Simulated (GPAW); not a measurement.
Planning a run of GPAW 26.7.0 on BaO2 (I4/mmm). The input:

```python
import json
import numpy as np
from gpaw.mpi import world
from gpaw.response.g0w0 import G0W0

gw = G0W0('full.gpw',
    filename='gw',
    kpts=[0, 12],
    bands=(9, 13),
    ecut=100,
    nbands=111,
    integrate_gamma='WS',
    ppa=True,
    E0=5.0)
gw.calculate()
res = {mode: {k: v for k, v in r.items() if k != 'sigma_eskwn'}
       for mode, r in gw.all_results.items()}

if world.rank == 0:
    with open('result.json', 'w') as f:
        json.dump(res, f, default=lambda x: x.tolist())
```

```sh
mpirun -n 4 gpaw python run.py
```

The stored states that it reads are on a 4×4×4 mesh. The structure is tetragonal, space group I4/mmm (No. 139). Conventional cell: a = 3.802 Å, b = 3.802 Å, c = 6.779 Å, α = 90.00°, β = 90.00°, γ = 90.00°. Nearest to Ba lie 10 O at 2.65 to 2.79 Å. Nearest to O lie 1 O at 1.48 Å and 5 Ba at 2.65 to 2.79 Å. Farther neighbours and most contacts between anions are not listed.

Estimate wall time and host memory on 4 MPI ranks of Arm Neoverse V1, shared host.

It took 42 s; on shared hardware allow 21 s to 84 s. Peak host memory was 1.2 GiB.

The screening grows as filled bands × empty bands × pairs of k points, times the square of the screening basis for the matrix.

[Paths, hosts, dates, memory and timing lines, banners, echoed tables and standing remarks are left out of the program output.]

[Logs are printed without paths, hosts, clocks, repeated set-up lines and the standing remarks that a program may print on its own settings, such as how far it seeks lower states.]

[Runs of the session that timed out or met a known fault of the program may be left out.]

[Hosts, paths, dates, database ids (printed as entryN), source tags and the programs' standing remarks are cut or masked in the printed files.]
